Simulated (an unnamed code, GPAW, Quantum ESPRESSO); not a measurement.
# Bands by layer and vacuum level of monolayer T-TiO2, part 6 of 7

Aim: the bands that angle-resolved photoemission would see on monolayer T-TiO2, and the vacuum level.

unnamed code, Quantum ESPRESSO 7.5 and GPAW 26.7.0; DFT, LDA, plane-wave PAW, default files, scalar-relativistic (the session's first sound run).

So far. Step 4 (Bands by layer): The largest force component on a free atom is 0.018 eV/Å, so the atoms are at rest for these settings too.

### Step 9. GPAW, plane waves

This step: DFT, LDA, PAW datasets of GPAW, plane waves, scalar-relativistic (GPAW 26.7.0).

GPAW, with its own PAW datasets and plane waves, is a further check on the main run's cell.

Input file run.py:

```python
import json
import numpy as np
from ase import Atoms
from ase.parallel import paropen
from gpaw import GPAW, PW, FermiDirac, Mixer, MixerDif, setup_paths

atoms = Atoms(['O', 'Ti', 'O'],
              cell=[[2.994662, -0.0, 0.0], [-1.497331, 2.593454, 0.0], [0.0, 0.0, 16.93527]],
              scaled_positions=[[-0.0, -0.0, 0.55456], [0.666667, 0.333333, 0.5], [0.333333, 0.666667, 0.44544]],
              pbc=(True, True, True))
params = dict(mode=PW(500),
              xc='LDA',
              kpts={'size': (12, 12, 1), 'gamma': True},
              occupations=FermiDirac(0.02),
              nbands=-8,
              maxiter=200,
              txt='gs.txt',
              mixer=Mixer(0.05, 8, 80))
atoms.calc = calc = GPAW(**params)
atoms.get_potential_energy()
ef = calc.get_fermi_level()
nk, ns = len(calc.get_ibz_k_points()), calc.get_number_of_spins()
out = dict(free=atoms.get_potential_energy(force_consistent=True), ef=ef, nel=calc.get_number_of_electrons(), cell=atoms.cell[:], frac=atoms.get_scaled_positions(wrap=False),
           eig=[[calc.get_eigenvalues(k, s) for k in range(nk)] for s in range(ns)], forces=atoms.get_forces(apply_constraint=False))
out['v'] = calc.get_electrostatic_potential().mean(axis=(0, 1))
out['site_potential'] = calc.get_atomic_electrostatic_potentials()
dos = calc.dos(shift_fermi_level=False)
e = ef + np.arange(-30, 12, 0.05)
out['e'], out['dos'] = e - ef, dos.raw_dos(e, width=0.12)
kpts = [[0.333333, 0.333333, 0.0], [0.316667, 0.316667, 0.0], [0.3, 0.3, 0.0], [0.283333, 0.283333, 0.0], ..., [0.35, 0.3, 0.0]]  # list cut here
bands = calc.fixed_density(kpts=kpts, symmetry='off', txt='bands.txt', convergence={'bands': -2})
out['band_e'] = [[bands.get_eigenvalues(k, s) for k in range(len(kpts))] for s in range(ns)]
bands.write('bands.gpw', mode='all')
with paropen('out.json', 'w') as f:
    json.dump(out, f, default=lambda a: a.tolist())
```

The run is started by

```sh
$ OMP_NUM_THREADS=1 mpirun -n 4 gpaw python run.py > run.log
```

Numbers of over 12 decimals in the logs are rounded to 6 here.

The log of the run:

```text
__  _  _
 | _ |_)|_||  |
 |__||  | ||/\| - 26.7.0

units:  Angstrom and eV
cores:  4
OpenMP: True

Versions:

Paths:

Git-hashes:

OMP_NUM_THREADS: 1

Environment variables:
  GPAW_CPUPY:          False
  GPAW_DEBUG:          False
  GPAW_MPI_BACKEND:    cgpaw
  GPAW_MPI_OPTIONS:    None
  GPAW_NO_C_EXTENSION: False
  GPAW_NO_GPU_MPI:     False
  GPAW_TRACE:          False
  GPAW_USE_GPUS:       False

Input parameters:
  mode=PW(ecut=500.0),
  kpts=MonkhorstPack(size=(12, 12, 1), gamma=True),
  maxiter=200,
  mixer=Pulay(name='pulay', nmaxold=8, beta=0.05, weight=80, sigma=0.015, g_ss=None),
  nbands=-8,
  occupations=Occupations(name='fermi-dirac', width=0.02, fixmagmom=False),
  xc=XC(name='LDA')

Diagonalizing LCAO Hamiltonian
Converting LCAO to pw mode

       O
         O  Ti

Atoms  # Å, Bohr magnetons
|   | symbol |         x |        y |        z |    initial magnetic moments |
|---|--------|-----------|----------|----------|-----------------------------|
| 0 |      O |  0.000000 | 0.000000 | 9.391623 | ( 0.0000,  0.0000,  0.0000) |
| 1 |     Ti |  1.497332 | 0.864484 | 8.467635 | ( 0.0000,  0.0000,  0.0000) |
| 2 |      O | -0.000001 | 1.728970 | 7.543647 | ( 0.0000,  0.0000,  0.0000) |

Unit cell  # Å
| periodic |         x |         y |         z |   lengths |     angles |
|----------|-----------|-----------|-----------|-----------|------------|
|      yes |  2.994662 | -0.000000 |  0.000000 |  2.994662 |  90.000000 |
|      yes | -1.497331 |  2.593454 |  0.000000 |  2.994663 |  90.000000 |
|      yes |  0.000000 |  0.000000 | 16.935270 | 16.935270 | 119.999994 |

Number of symmetries: 1
Symmetry operations  # r_c * U_cc + t_c -> r_c
|   | kind |            matrix            |
|---|------|------------------------------|
| 0 |  E   |  1, 0, 0,  0, 1, 0,  0, 0, 1 |

BZ-sampling:
  Number of BZ points: 144
  Number of IBZ points: 74

  Monkhorst-Pack size: [12, 12, 1]
  Monkhorst-Pack shift: [0.041667, 0.041667, 0.0]

K-points  # in reciprocal-cell coordinates
|     |                                coordinates |     weight |
|-----|--------------------------------------------|------------|
|   0 | ( -0.00000000,  -0.00000000,   0.00000000) | 0.00694444 |
|   1 | ( -0.00000000,   0.08333333,   0.00000000) | 0.01388889 |
|   2 | ( -0.00000000,   0.16666667,   0.00000000) | 0.01388889 |
|   3 | ( -0.00000000,   0.25000000,   0.00000000) | 0.01388889 |
|   4 | ( -0.00000000,   0.33333333,   0.00000000) | 0.01388889 |
|   5 | ( -0.00000000,   0.41666667,   0.00000000) | 0.01388889 |
|   6 | ( -0.00000000,   0.50000000,   0.00000000) | 0.00694444 |
|   7 | (  0.08333333,  -0.41666667,   0.00000000) | 0.01388889 |
|   8 | (  0.08333333,  -0.33333333,   0.00000000) | 0.01388889 |
|   9 | (  0.08333333,  -0.25000000,   0.00000000) | 0.01388889 |
| ... |                                            |            |
|  73 | (  0.50000000,   0.50000000,   0.00000000) | 0.00694444 |

Plane wave coefficients: 3401
Cutoff: 500.0 eV

Spin-components: 1 (collinear spins)
Bands:           20
Projectors:      16
Spin-degeneracy: 2
Datatype:        complex128

  Storage: CPU
  Wave functions: 79_872_640 bytes (19_968_160 per core)
  Projectors: 91_853_536 bytes (22_963_384 per core)

Parallelization:
  kpt:    4
  domain: 1
  band:   1

Density:
  Valence electrons: 24.0
  Components: 1
  Grid points: [16 16 90]
  Charge: 0.0  # |e|

Potential:
  Grid points: [16 16 90]

species:
  O:
    name:    Oxygen
    Z:       8.0
    valence: 6
    core:    2
    charge:  0.0  # [|e|]
    file:    O.LDA.gz
    compensation charges:
      type: gauss
      rc: 0.21  # [Å]
      lmax: 2
    cutoffs:
      filter: 1.17  # [Å]
      core: 0.83  # [Å]
    projectors
    | kind |    occ | energy [eV] | rcut [Å] |
    |------|--------|-------------|----------|
    |   2s |  2.000 |     -23.752 |    0.688 |
    |   2p |  4.000 |      -9.195 |    0.598 |
    |    s |        |       3.459 |    0.688 |
    |    p |        |      18.016 |    0.598 |
    |    d |        |       0.000 |    0.619 |

    Using partial waves for O as LCAO basis

  Ti:
    name:    Titanium
    Z:       22.0
    valence: 12
    core:    10
    charge:  0.0  # [|e|]
    file:    Ti.LDA.gz
    compensation charges:
      type: gauss
      rc: 0.38  # [Å]
      lmax: 2
    cutoffs:
      filter: 2.23  # [Å]
      core: 1.02  # [Å]
    projectors
    | kind |    occ | energy [eV] | rcut [Å] |
    |------|--------|-------------|----------|
    |   3s |  2.000 |     -62.257 |    1.270 |
    |   4s |  2.000 |      -4.593 |    1.270 |
    |   3p |  6.000 |     -38.791 |    1.058 |
    |   4p |  0.000 |      -1.536 |    1.058 |
    |   3d |  2.000 |      -4.463 |    1.058 |
    |    d |        |      22.748 |    1.058 |

    Using partial waves for Ti as LCAO basis

Reference energy: -27229.765196  # eV

eigensolver:
  PPCG
  Converge bands: occupied
  niter=2

density mixing:
  Pulay-Mixer
  Linear mixing parameters: 0.05
  Old densities: 8
  Fourier metric: weight=80, sigma=0.015

occupation numbers:
  Fermi-Dirac:
    width: 0.0200  # eV

poisson solver:
  ecut: 4000.0  # eV

xc functional:
  name: None

convergence criteria:
- Maximum [total energy] change in last 3 cyles: 0.0005 eV / valence electron
- Maximum integral of absolute [dens]ity change: 0.0001 electrons / valence electron
- Maximum integral of absolute [eigenst]ate change: 4e-08 eV^2 / valence electron
maximum number of iterations: 200

SCF iterations
|iter     |      energy | eigst |  dens |
|---------|-------------|-------|-------|
|iter:   1|  -31.510473 | -0.19 |       |
|iter:   2|  -30.141211 | -1.83 | -0.80 |
|iter:   3|  -27.583247 | -0.78 | -0.87 |
|iter:   4|  -27.450161 | -2.06 | -1.29 |
|iter:   5|  -27.356690 | -1.64 | -1.38 |
|iter:   6|  -27.319650 | -2.93 | -1.58 |
|iter:   7|  -27.305519 | -2.67 | -1.80 |
|iter:   8|  -27.302865 | -3.57 | -2.37 |
|iter:   9|  -27.300964c| -3.78 | -2.51 |
|iter:  10|  -27.301047c| -4.96 | -3.10 |
|iter:  11|  -27.300888c| -4.80 | -3.00 |
|iter:  12|  -27.300871c| -5.85 | -3.43 |
|iter:  13|  -27.300871c| -7.29 | -4.25c|
|iter:  14|  -27.300870c| -7.81c| -4.41c|

Converged in 14 steps
Energy contributions relative to reference atoms: (reference = -27229.765196)

Energy contributions:
  Kinetic:          21.769379
  Coulomb:         -25.786463
  Zero:              0.152362
  External:          0.000000
  Xc:              -23.436149
  Entropy:          -0.000000
  Spinorbit:         0.000000
  ----------------------------
  Free energy:     -27.300870
  Extrapolated:    -27.300870

dipole moment: (-1.999413, -8.554542, 0.000016)  # |e|*Ang

Fermi level: -3.747
Eigenvalues  # (at kpt = [-0.000, -0.000, 0.000])
| band index |      eig [eV] | occ [0-2] |
|------------|---------------|-----------|
|          0 |       -61.015 |     2.000 |
|        ... |               |           |
|          4 |       -22.676 |     2.000 |
|          5 |       -20.666 |     2.000 |
|          6 |        -9.270 |     2.000 |
|          7 |        -9.269 |     2.000 |
|          8 |        -9.068 |     2.000 |
|          9 |        -6.093 |     2.000 |
|         10 |        -5.568 |     2.000 |
|         11 |        -5.568 |     2.000 |
|         12 |        -2.695 |     0.000 |
|         13 |        -2.695 |     0.000 |
|         14 |        -0.827 |     0.000 |
|         15 |         1.842 |     0.000 |
|         16 |         1.842 |     0.000 |
|         17 |         2.105 |     0.000 |
|         18 |         2.688 |     0.000 |
|         19 |         3.236 |     0.000 |

Gap: 2.660 eV
Transition (v -> c):
  (s=0, k=46, n=11, [0.33, -0.17, 0.00]) -> (s=0, k=0, n=12, [-0.00, -0.00, 0.00])
Direct/indirect transitions are different
Direct gap: 2.873 eV
Transition at: (s=0, k=0, n=11, [-0.00, -0.00, 0.00])

Forces  # eV/Ang
|        x |        y |        z |
|----------|----------|----------|
|  0.00002 | -0.00001 |  0.15747 |  # O    0
| -0.00000 |  0.00000 | -0.00033 |  # Ti   1
| -0.00017 |  0.00010 | -0.15776 |  # O    2

```

This step gave:

```
free energy                                                         : -27.30 eV
Fermi energy                                                        : -3.747 eV
gap on the k-mesh                                                   : 2.660 eV
ionisation potential, upper face                                    : 8.474 eV
upper vacuum level less the lowest empty level (Kohn–Sham affinity) : 5.814 eV
ionisation potential, lower face                                    : 8.474 eV
```

A(k,E), total over k along the path and E. Zero: valence-band maximum.

Values in eV⁻¹, 12 rows by 16 columns, each cell a mean:
```
1.18 1.19 1.28 1.10 0.76 0.24 0.15 0.17 0.55 0.87 0.88 0.79 0.64 0.66 0.90 1.17
0.22 0.20 0.18 0.20 0.37 0.61 0.69 0.66 0.50 0.27 0.18 0.15 0.13 0.15 0.18 0.22
1.62 1.68 2.04 2.00 1.09 0.47 0.34 0.38 0.74 1.50 1.78 1.71 1.65 1.66 1.65 1.62
0.88 0.87 0.55 0.57 1.27 1.58 1.58 1.59 1.46 0.98 0.81 0.88 0.95 0.93 0.90 0.88
0.10 0.09 0.08 0.08 0.10 0.14 0.21 0.17 0.11 0.09 0.08 0.09 0.09 0.09 0.09 0.10
0.07 0.08 0.13 0.22 0.18 0.15 0.21 0.17 0.14 0.18 0.15 0.10 0.09 0.08 0.08 0.07
0.38 0.80 0.84 0.78 1.05 2.03 2.24 2.23 1.60 0.99 0.88 0.89 0.86 0.83 0.69 0.36
2.21 1.65 1.32 1.25 1.43 0.58 0.32 0.36 0.98 1.08 1.14 1.58 1.71 1.66 1.71 2.23
0.83 1.11 1.31 1.05 0.35 0.16 0.13 0.14 0.23 0.87 1.24 1.40 1.52 1.30 1.25 0.85
1.85 1.66 1.72 1.96 2.13 2.11 2.05 2.08 2.12 1.99 1.49 0.71 0.48 0.80 1.16 1.81
0.20 0.23 0.21 0.26 0.38 0.48 0.56 0.52 0.44 0.40 0.62 0.82 0.82 0.83 0.64 0.22
0.04 0.04 0.04 0.04 0.05 0.05 0.06 0.06 0.05 0.05 0.05 0.07 0.09 0.08 0.05 0.04
```
Columns: k along the path (Å⁻¹) from 0 to 3.31; rows upwards: E (eV) from -6.09 to 6.45.

Peaks of A(k,E) at the labelled points: for each region the eleven nearest the zero at most, each over 6 % of that point's highest, and the highest may be left out; weight and spread sum the levels within three half widths or 0.3 eV, so near peaks share levels. Peaks of the spectral function, the first 40 of 59 rows:

```csv
point,weight on,E (eV),A (1/eV),weight near the peak,rms spread of levels (eV)
K,total,-3.63,4.355,2,0
K,total,-2.95,2.37,1,0
K,total,-1.41,4.618,3,0.166
K,total,-1.09,2.838,3,0.166
K,total,2.79,2.201,1,0
K,total,4.01,4.293,2,0
K,total,6.43,4.267,2,0
K,top,-3.63,0.146,0.067,0
K,top,-2.95,0.078,0.032,0
K,top,-1.41,0.413,0.229,0.135
K,top,2.79,0.068,0.031,0
K,top,4.01,0.11,0.051,0
K,top,6.43,0.127,0.059,0
K,middle,-3.63,1.019,0.47,0
K,middle,-2.95,0.439,0.179,0
K,middle,-1.41,1.32,0.689,0.116
K,middle,2.79,0.902,0.406,0
K,middle,4.01,2.502,1.171,0
K,middle,6.43,1.871,0.876,0
Γ,total,-3.89,5.041,3,0.095
Γ,total,-0.73,2.473,1,0
Γ,total,-0.21,4.43,2,0
Γ,total,2.67,4.271,2,0
Γ,total,4.53,2.176,1,0
Γ,top,-3.71,0.248,0.132,0.078
Γ,top,-0.73,0.284,0.13,0
Γ,top,-0.23,0.122,0.047,0
Γ,top,2.67,0.027,0.011,0
Γ,top,4.53,0.114,0.052,0
Γ,middle,-3.89,1.752,1.045,0.095
Γ,middle,-0.73,0.664,0.293,0
Γ,middle,-0.21,0.473,0.195,0
Γ,middle,2.67,2.411,1.136,0
Γ,middle,4.53,0.431,0.193,0
M,total,-4.67,2.161,1,0
M,total,-2.87,2.707,2,0.138
M,total,-2.63,2.733,2,0.138
M,total,-1.65,2.652,2,0.158
M,total,-1.35,2.67,2,0.158
M,total,-0.63,2.291,1,0
```

From the valence-band maximum. The planar mean, electrostatic potential by z:

z (Å), planar mean, electrostatic potential (eV) and a bar from the least value:
```
      0.0        8.5 ##############################
      0.5        8.5 ##############################
      1.0        8.5 ##############################
      1.5        8.5 ##############################
      2.0        8.5 ##############################
      2.5        8.5 ##############################
      3.0        8.5 ##############################
      3.5        8.5 ##############################
      4.0        8.5 ##############################
      4.5        8.5 ##############################
      5.0        8.5 ##############################
      5.5        8.5 ##############################
      6.0        8.4 ##############################
      6.5        7.8 #############################
      7.0        4.4 #########################
      7.5       -9.6 #########
      8.0      -10.4 ########
      8.5      -17.3 
      9.0       -9.8 #########
      9.5       -8.0 ###########
     10.0        5.3 ##########################
     10.5        8.0 #############################
     11.0        8.4 ##############################
     11.5        8.5 ##############################
     12.0        8.5 ##############################
     12.5        8.5 ##############################
     13.0        8.5 ##############################
     13.5        8.5 ##############################
     14.0        8.5 ##############################
     14.5        8.5 ##############################
     15.0        8.5 ##############################
     15.5        8.5 ##############################
     16.0        8.5 ##############################
     16.5        8.5 ##############################
```

The DOS has structure finer than the step of the table below, so its rows give means over 1 eV, whole bins alone (the curve runs from -18.5 to 7.66 eV). Peaks (eV: height): -15.7: 5.26, -3.9: 4.77, -3.4: 4.22, -1.7: 5.43, 3.2: 4.55, 3.8: 7.85, 6.5: 6.02.

The DOS by E, zero at the valence-band maximum; means over each step:

E (eV), DOS (states/eV/cell) and a bar:
```
      -18       0.00 
      -17       0.55 #####
      -16       3.15 ###########################
      -15       0.30 ###
      -14       0.00 
      -13       0.00 
      -12       0.00 
      -11       0.00 
      -10       0.00 
       -9       0.00 
       -8       0.00 
       -7       0.00 
       -6       0.00 
       -5       0.19 ##
       -4       2.63 #######################
       -3       2.83 ########################
       -2       2.79 ########################
       -1       2.15 ###################
        0       1.41 ############
        1       0.00 
        2       0.00 
        3       2.43 #####################
        4       3.48 ##############################
        5       0.08 #
        6       1.93 #################
        7       2.08 ##################
```

Levels are drawn here with a half width of 0.15 eV, so heights of A(k,E) don't compare between steps with other widths.

(Continued in part 7 of 7.)

[Logs are printed without paths, hosts, clocks, repeated set-up lines and the standing remarks that a program may print on its own settings, such as how far it seeks lower states.]

[Hosts, paths, dates, database ids (printed as entryN), source tags and the programs' standing remarks are cut or masked in the printed files.]

[Maps of the electrostatic potential energy from the unnamed code leave out the sawtooth potential of an applied field or a dipole correction, so their vacuum need not be flat; work functions include it.]
